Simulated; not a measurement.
# Angle-resolved view of trilayer T-SnS2

Aim: the bands that angle-resolved photoemission would see on trilayer T-SnS2, and the vacuum level.

Calculated with an electronic-structure code; DFT, PBEsol, plane-wave PAW, default files, scalar-relativistic, in the first sound run; inputs show where later runs differ.

This is a report of a sequence of runs, with most program output left out.

## (1) Set-up

The cell holds 9 atoms: 6 S and 3 Sn. Its edges and angles: a = 3.639 Å, b = 3.639 Å, c = 29.670 Å, α = 90.0°, β = 90.0°, γ = 120.0°. It derives from SnS2. How the cell was made: sheets cut from a layered crystal; 3 sheets. Regions: L1, 1 atom (1 S); L2, 1 atom (1 Sn); L3, 1 atom (1 S); mid, 1 atom (1 Sn); rest, 5 atoms (4 S and 1 Sn). Vacuum lies along c.

Structure file:

```cif
data_structure
_symmetry_space_group_name_H-M 'P 1'
_symmetry_Int_Tables_number 1
_cell_length_a 3.6390
_cell_length_b 3.6390
_cell_length_c 29.6700
_cell_angle_alpha 90.000
_cell_angle_beta 90.000
_cell_angle_gamma 120.000
_cell_volume 340.26
loop_
_atom_site_label
_atom_site_type_symbol
_atom_site_fract_x
_atom_site_fract_y
_atom_site_fract_z
_atom_site_occupancy
S1 S 0.33333 0.66667 0.74722 1
Sn2 Sn 0.00000 0.00000 0.69778 1
S3 S 0.66667 0.33333 0.64833 1
S4 S 0.33333 0.66667 0.54944 1
Sn5 Sn 0.00000 0.00000 0.50000 1
S6 S 0.66667 0.33333 0.45056 1
S7 S 0.33333 0.66667 0.35167 1
Sn8 Sn 0.00000 0.00000 0.30222 1
S9 S 0.66667 0.33333 0.25278 1
```

## (2) Relaxation

The cut or typed positions aren't at rest, and spectra shift with geometry, so the relaxation comes first. A dispersion term is on, which sets the spacing of the sheets.

The input, input.yaml:

```yaml
crystal:
  lattice:
    - [3.639, 0.0, 0.0]
    - [-1.8195, 3.151466444, 0.0]
    - [0.0, 0.0, 29.67]
  atoms:
    - { symbol: S, position: [0.333333333, 0.666666667, 0.747219414] }
    - { symbol: Sn, position: [0.0, 0.0, 0.697775531] }
    - { symbol: S, position: [0.666666667, 0.333333333, 0.648331648] }
    - { symbol: S, position: [0.333333333, 0.666666667, 0.549443883] }
    - { symbol: Sn, position: [0.0, 0.0, 0.5] }
    - { symbol: S, position: [0.666666667, 0.333333333, 0.450556117] }
    - { symbol: S, position: [0.333333333, 0.666666667, 0.351668352] }
    - { symbol: Sn, position: [0.0, 0.0, 0.302224469] }
    - { symbol: S, position: [0.666666667, 0.333333333, 0.252780586] }
kpoints:
  mp_grid: { grid: [6, 6, 1] }
scf:
  occupations: { method: fermi_dirac, width: 0.02 }
  n_extra_bands: 9
hamiltonian:
  xc: pbesol
  pseudopotentials: { kind: paw }
  dispersion: d3bj
output:
  forces: true
  write_potential: true
  volumetric_format: []
relax:
  f_tol: 0.03
  max_steps: 45
```

Launch:

```
> dft run input.yaml --threads 4 --pin off --max-ram 10240MiB --backend cpu --events-out ev --progress --plain --runs-dir out
```

Wall time 8 s (4 threads of Arm Neoverse V2, shared host); peak memory 0.74 GiB.

Step by step:

```
step  energy less that of the first step (eV)  largest force component (eV/Å)
   1                                   0.0000                          0.1240
   2                                  -0.0304                          0.1548
   3                                  -0.0429                          0.0732
   4                                  -0.0439                          0.0052
   5                                  -0.0439                          0.0051
```

The run keeps the 12 symmetry operations that it works with, so distortions that break them were not tested.

The atoms that moved most (Å):

```
atom     dx     dy      dz  length
  S3  0.000  0.000  -0.317   0.317
  S7  0.000  0.000   0.317   0.317
 Sn8  0.000  0.000   0.314   0.314
 Sn2  0.000  0.000  -0.314   0.314
  S1  0.000  0.000  -0.309   0.309
  S9  0.000  0.000   0.309   0.309
```

Final coordinates:

```cif
data_structure
_symmetry_space_group_name_H-M 'P 1'
_symmetry_Int_Tables_number 1
_cell_length_a 3.6390
_cell_length_b 3.6390
_cell_length_c 29.6700
_cell_angle_alpha 90.000
_cell_angle_beta 90.000
_cell_angle_gamma 120.000
_cell_volume 340.26
loop_
_atom_site_label
_atom_site_type_symbol
_atom_site_fract_x
_atom_site_fract_y
_atom_site_fract_z
_atom_site_occupancy
S1 S 0.33333 0.66667 0.73679 1
Sn2 Sn 0.00000 0.00000 0.68720 1
S3 S 0.66667 0.33333 0.63765 1
S4 S 0.33333 0.66667 0.54949 1
Sn5 Sn 0.00000 0.00000 0.50000 1
S6 S 0.66667 0.33333 0.45051 1
S7 S 0.33333 0.66667 0.36235 1
Sn8 Sn 0.00000 0.00000 0.31280 1
S9 S 0.66667 0.33333 0.26321 1
```

A gap read on the k-mesh alone can miss the band edges.

This step gave:

| Quantity | Value |
| --- | --- |
| free energy | -23164.7350 eV |
| Fermi energy | 1.954 eV |
| symmetry operations | 12 |
| gap on the k-mesh | 1.362 eV |
| ionisation potential, upper face | 6.546 eV |
| upper vacuum level less the lowest empty level (Kohn–Sham affinity) | 5.183 eV |
| ionisation potential, lower face | 6.546 eV |

The relaxation ends 4.9 meV an atom lower, with a largest force component of 0.0051 eV/Å.

## (3) Layer-resolved bands, DOS and potential

This is the main run. States are solved along the surface zone's path and weighed by where they lie along the normal, since photoemission sees the top layers.

The input, input.yaml:

```yaml
crystal:
  lattice:
    - [3.6389999998, 0.0, 0.0]
    - [-1.8194999999, 3.1514664442, 0.0]
    - [0.0, 0.0, 29.67]
  atoms:
    - { symbol: S, position: [0.3333333333, 0.6666666667, 0.7367911887] }
    - { symbol: Sn, position: [0.0, 0.0, 0.6872045169] }
    - { symbol: S, position: [0.6666666667, 0.3333333333, 0.6376525056] }
    - { symbol: S, position: [0.3333333333, 0.6666666667, 0.5494907503] }
    - { symbol: Sn, position: [0.0, 0.0, 0.5] }
    - { symbol: S, position: [0.6666666667, 0.3333333333, 0.4505092497] }
    - { symbol: S, position: [0.3333333333, 0.6666666667, 0.3623474944] }
    - { symbol: Sn, position: [0.0, 0.0, 0.3127954831] }
    - { symbol: S, position: [0.6666666667, 0.3333333333, 0.2632088113] }
kpoints:
  mp_grid: { grid: [12, 12, 1] }
scf:
  occupations: { method: fermi_dirac, width: 0.02 }
  n_extra_bands: 12
hamiltonian:
  xc: pbesol
  pseudopotentials: { kind: paw }
output:
  forces: true
  write_potential: true
  volumetric_format: []
  efg: { contact_densities: true }
  dos:
    projected: true
    de: 0.05
    e_range: [-30, 12]
    method: { smearing: { sigma: 0.12, scheme: gaussian } }
  eigenstates:
    kpoints:
      - [0.33333333, 0.33333333, 0.0]
      - [0.31666667, 0.31666667, 0.0]
      - [0.3, 0.3, 0.0]
      - [0.28333333, 0.28333333, 0.0]
      - [0.26666667, 0.26666667, 0.0]
      - [0.25, 0.25, 0.0]
      # [... 40 more points ...]
      - [0.36666667, 0.26666667, 0.0]
      - [0.35, 0.3, 0.0]
    e_range: [-8.0, 6.0]
    unfold:
      supercell_matrix: [[1, 0, 0], [0, 1, 0], [0, 0, 1]]
      layers:
        axis: 3
        edges: [0.128392, 0.337571, 0.425637, 0.574363, 0.662428, 0.871607]
```

Elapsed: 17 s, on 4 threads; peak memory 0.96 GiB.

This step gave:

```
free energy                                                         : -23162.4027 eV
Fermi energy                                                        : 1.981 eV
gap on the k-mesh                                                   : 1.301 eV
zero of energy                                                      : valence-band maximum
share of occupied states in no projected shell                      : 0.0057 of the occupied states in the window
ionisation potential, upper face                                    : 6.487 eV
upper vacuum level less the lowest empty level (Kohn–Sham affinity) : 5.187 eV
ionisation potential, lower face                                    : 6.487 eV
```

A(k,E), total over k along the path and E. Zero: valence-band maximum.

Ten even steps from '_' (0.0 eV⁻¹) to '@' (14.8 eV⁻¹), each cell a mean:
```
____....____..::--::--======--......::..__________::..______
__________________--..________::::......::------::__________
____________________..::..::::______________________________
______________________..::..________________________________
........::::--------::......::::::....________________......
__........____________......______........________..::::..__
______________________________________..::::::::::::________
____________________________________________________________
____________________________________________________________
..____....::::::..::::--====------::::::..________________..
::::::::::....::==**++##@@%%==::::::----==========--::::::::
..::......::====::::====::--++++--................::--::....
........::::::....==--......::::====--..........________....
______..::..__..--::__________....::::----------::::..______
__..::::__..::--::______________....__......::----::::::..__
==--::::--::--..__________________....____________..--..--==
==----..::::________________________......__________..--====
....::::..______________..______________....::....::::::....
________________..................__________........________
____________::::::......__........::::______________________
________..--..________________________::..__________________
____..--::______________________________..--::....__________
```
Columns: k along the path (Å⁻¹) from 0 to 2.72; rows upwards: E (eV) from -7.04 to 5.12.

A(k,E), top over k along the path and E. Zero: valence-band maximum.

Ten even steps from '0' (0.01 eV⁻¹) to '9' (2.82 eV⁻¹), each cell a mean:
```
001110134346654212210000021000
000000001310001322112333200000
000000000022122000000000000000
000000000001210000000000000000
112223333331113322100000000111
111110000001110001221000013211
000000000000000000012333320000
000000000000000000000000000000
000000000000000000000000000000
000111111124443332211000000000
222321125668995322334554543222
221112442254236641111111123222
111123211521002345311111000011
000121014100000111244444221000
012202341000000011011122332310
432333310000000001100000013234
543222000000000000121000000355
111100000000110000001222222211
000000001222222220000001100000
000000232110001122300000000000
000013100000000000032000000000
002420000000000000001332110000
```
Columns: k along the path (Å⁻¹) from 0 to 2.72; rows upwards: E (eV) from -7.04 to 5.12.

A(k,E), middle over k along the path and E. Zero: valence-band maximum.

Ten even steps from '0' (0.01 eV⁻¹) to '9' (4.86 eV⁻¹), each cell a mean:
```
001100123124343112110000021000
000000000310000221112223200000
000000000012112000000000000000
000000000001310000000000000000
111112222220002221100000000111
001110000001110001111000012100
100000000000000000011222210001
000000000000000000000000000000
000000000000000000000000000000
111112222233333332221100000001
111210012457974222223333322211
011002333233135410011111123110
111122211331012253211111000111
000111013200000212323221121000
011211222000000011011233312210
333221320000000001100000012123
322113100000000000111000001333
222210000001110000011111111122
000000001100000110000111111000
000000121111111112100000000000
000012100000000000121000000000
000220000000000000001311100000
```
Columns: k along the path (Å⁻¹) from 0 to 2.72; rows upwards: E (eV) from -7.04 to 5.12.

Peaks of A(k,E) at the labelled points: for each region the eleven nearest the zero at most, each over 6 % of that point's highest, and the highest may be left out; weight and spread sum the levels within three half widths or 0.3 eV, so near peaks share levels. Peaks of the spectral function, the first 40 of 97 rows:

```
point  weight on  E (eV)  A (1/eV)  weight near the peak  rms spread of levels (eV)
    K      total   -4.05     13.84                     3                      0.095
    K      total   -3.85      9.38                     6                      0.171
    K      total   -3.73      14.9                     4                      0.092
    K      total   -3.59      8.59                     5                      0.164
    K      total   -3.37     7.106                     2                       0.11
    K      total   -1.59     12.71                     2                          0
    K      total   -0.99     12.46                     2                          0
    K      total   -0.43     12.86                     2                          0
    K      total    1.81     6.275                     1                          0
    K      total    2.37     6.483                     1                          0
    K      total    2.93     6.448                     1                          0
    K        top   -4.37     1.586                  0.23                          0
    K        top   -4.05     4.058                 0.729                      0.074
    K        top   -3.73     3.208                 0.832                      0.088
    K        top   -3.59     2.216                 0.994                      0.146
    K        top   -3.37     1.208                 0.439                      0.107
    K        top   -1.59     2.177                 0.341                          0
    K        top   -0.99     3.544                 0.573                          0
    K        top   -0.43     1.944                   0.3                          0
    K        top    1.81     0.906                 0.143                          0
    K        top    2.37     1.962                 0.305                          0
    K        top    2.93     1.148                 0.177                          0
    K     middle   -4.37     6.455                 1.006                          0
    K     middle   -3.85     4.117                 1.335                      0.074
    K     middle   -3.73     5.538                 1.298                       0.06
    K     middle   -3.37     2.845                 0.427                      0.021
    K     middle   -1.59      4.77                 0.755                          0
    K     middle   -0.97     0.526                 0.073                          0
    K     middle   -0.43     5.163                 0.809                          0
    K     middle    1.81     2.647                 0.426                          0
    K     middle    2.93     2.744                 0.429                          0
    Γ      total   -4.73     6.314                     1                          0
    Γ      total   -1.95     6.279                     1                          0
    Γ      total   -1.11     7.829                     5                      0.108
    Γ      total   -0.89     18.91                     7                      0.115
    Γ      total   -0.81     21.95                     6                      0.059
    Γ      total   -0.51      16.5                     9                      0.179
    Γ      total   -0.37     20.93                     7                      0.096
    Γ      total    1.91     6.503                     1                          0
    Γ      total    2.45     6.534                     1                          0
```

The DOS has structure finer than the step of the table below, so its rows give means over 1 eV, whole bins alone (the curve runs from -22.9 to 4.88 eV). Peaks (eV: height): total -20.9: 113, -11.3: 13.8; S 3p -2.7: 5.83, -1.3: 7.80, -0.4: 12.0, 2.4: 2.96; S 3s -11.3: 11.9; Sn 5p -12.0: 1.46, -4.4: 1.51, -2.7: 1.70, 3.9: 0.550; Sn 5s -7.0: 2.60, -6.5: 1.40, 2.0: 1.55, 2.4: 1.85.

Table of DOS by E, zero at the valence-band maximum; means over each step; values in states/eV/cell:

```
E (eV)   total     S 3p     S 3s    Sn 5p    Sn 5s    Sn 4d
   -22       0        0        0        0        0        0
   -21    30.0   0.0911   0.0691   0.0116  0.00168     29.8
   -20  5.3e-4        0        0        0        0   5.2e-4
   -19       0        0        0        0        0        0
   -18       0        0        0        0        0        0
   -17       0        0        0        0        0        0
   -16       0        0        0        0        0        0
   -15       0        0        0        0        0        0
   -14   0.830   0.0403    0.475   0.0682    0.244   6.3e-4
   -13    2.23    0.109     1.31    0.410    0.392  0.00305
   -12    5.01   0.0909     3.68     1.05    0.155   0.0241
   -11    3.92   0.0444     3.36    0.360   0.0958   0.0490
   -10       0        0        0        0        0        0
    -9       0        0        0        0        0        0
    -8  0.0165  0.00626   3.3e-4   1.1e-5  0.00974        0
    -7    3.15     1.20    0.310   0.0123     1.60  0.00458
    -6    2.13    0.833    0.482  0.00930    0.794  0.00196
    -5    2.23     1.23    0.295    0.476    0.199  0.00229
    -4    4.27     2.80    0.210     1.17   0.0256  0.00842
    -3    6.00     4.36    0.211     1.28   0.0662  0.00906
    -2    5.48     4.40    0.163    0.800   0.0393   0.0117
    -1    8.87     8.19    0.102    0.369   0.0506   0.0376
     0    3.85     3.71   0.0292   0.0327  0.00694   0.0178
     1   0.280    0.149  0.00582  0.00448   0.0990   2.5e-4
     2    3.77     2.08   0.0492    0.122     1.30  0.00215
     3    1.97     1.06   0.0400   0.0907    0.696   7.5e-4
     4    1.05    0.140    0.163    0.588  0.00427   1.5e-4
```

Sums over each group's atoms; a table of it gives point samples, which can step over narrow peaks. DOS of the group against E, zero at the valence-band maximum; 7 of 15 lines; values in states/eV:

```
E (eV)  other layers: S 3p  other layers: S 3s  layer 1: S 3p  layer 3: S 3p  layer 2: Sn 5p  other layers: Sn 5p  middle: Sn 5p
   -16                   0                   0              0              0               0                    0              0
   -14              0.0182               0.271        0.00415        0.00350         0.00878              0.00878         0.0155
   -12              0.0693                2.70         0.0159         0.0187           0.448                0.448          0.431
   -10                   0                   0              0              0               0                    0              0
    -8                   0                   0              0              0               0                    0              0
    -6               0.703               0.414          0.135          0.174         0.00351              0.00351        0.00298
    -4                1.66               0.119          0.395          0.446           0.361                0.361          0.336
    -2                2.91               0.132          0.787          0.569           0.260                0.260          0.278
     0                1.41              0.0191          0.203          0.293         0.00774              0.00774        0.00376
     2                1.53              0.0292          0.351          0.332          0.0419               0.0419         0.0487
     4              0.0383              0.0798        0.00885        0.00943           0.124                0.124          0.113
```

Simulated valence spectra by photon energy, shown to 13 eV, since a deeper line would dwarf them at some energies; the 100 % can be that line's tail at the edge; this run's widths, added to any smearing of the DOS itself: Gaussian 0.35 eV, Lorentzian 0.05 eV. Intensity against binding energy, zero at the valence-band maximum; values in % of the maximum within 13 eV:

```
binding energy (eV)  21.2 eV  60 eV  400 eV  1486.7 eV  8047.8 eV
               -1.0    0.458  0.538   0.460      0.222     0.0932
               -0.5     1.19   1.22    1.14      0.515      0.187
                0.0     23.6   21.8    22.1       9.39       2.77
                0.5     98.1   97.0    91.5       38.7       11.6
                1.0     79.6   80.3    73.9       32.0       11.5
                1.5     53.7   51.5    49.6       22.6       9.78
                2.0     46.9   42.9    43.1       21.4       11.7
                2.5     56.3   49.7    50.8       26.6       16.5
                3.0     49.2   41.9    44.5       23.9       15.6
                3.5     37.2   32.4    34.2       19.4       13.7
                4.0     31.1   26.8    28.2       16.5       12.0
                4.5     32.3   27.0    29.2       17.6       13.5
                5.0     12.4   11.8    14.1       9.82       9.77
                5.5     6.95   11.5    13.8       11.3       14.7
                6.0     9.52   14.7    19.2       16.3       23.4
                6.5     8.75   13.4    17.3       15.3       24.7
                7.0     15.3   21.8    27.9       24.9       43.1
                7.5     3.77   5.12    6.65       6.02       10.9
                8.0    0.222  0.593   0.484      0.415      0.542
                8.5    0.118  0.499   0.338      0.290      0.303
                9.0   0.0830  0.510   0.327      0.287      0.268
                9.5   0.0641  0.572   0.376      0.342      0.307
               10.0   0.0520  0.719   0.524      0.494      0.450
               10.5        -   1.21    1.08       1.05       1.00
               11.0        -   22.1    25.0       24.8       24.6
               11.5        -   73.8    88.8       89.2       89.6
               12.0        -   36.9    50.4       51.9       54.9
               12.5        -   18.5    26.0       27.1       31.0
```

[end of part 1 of 3]

[Logs are printed without paths, hosts, clocks, repeated set-up lines and the standing remarks that a program may print on its own settings, such as how far it seeks lower states.]

[Hosts, paths, dates, database ids (printed as entryN), source tags and the programs' standing remarks are cut or masked in the printed files.]

[Maps of the electrostatic potential energy from the program leave out the sawtooth potential of an applied field or a dipole correction, so their vacuum need not be flat; work functions include it.]
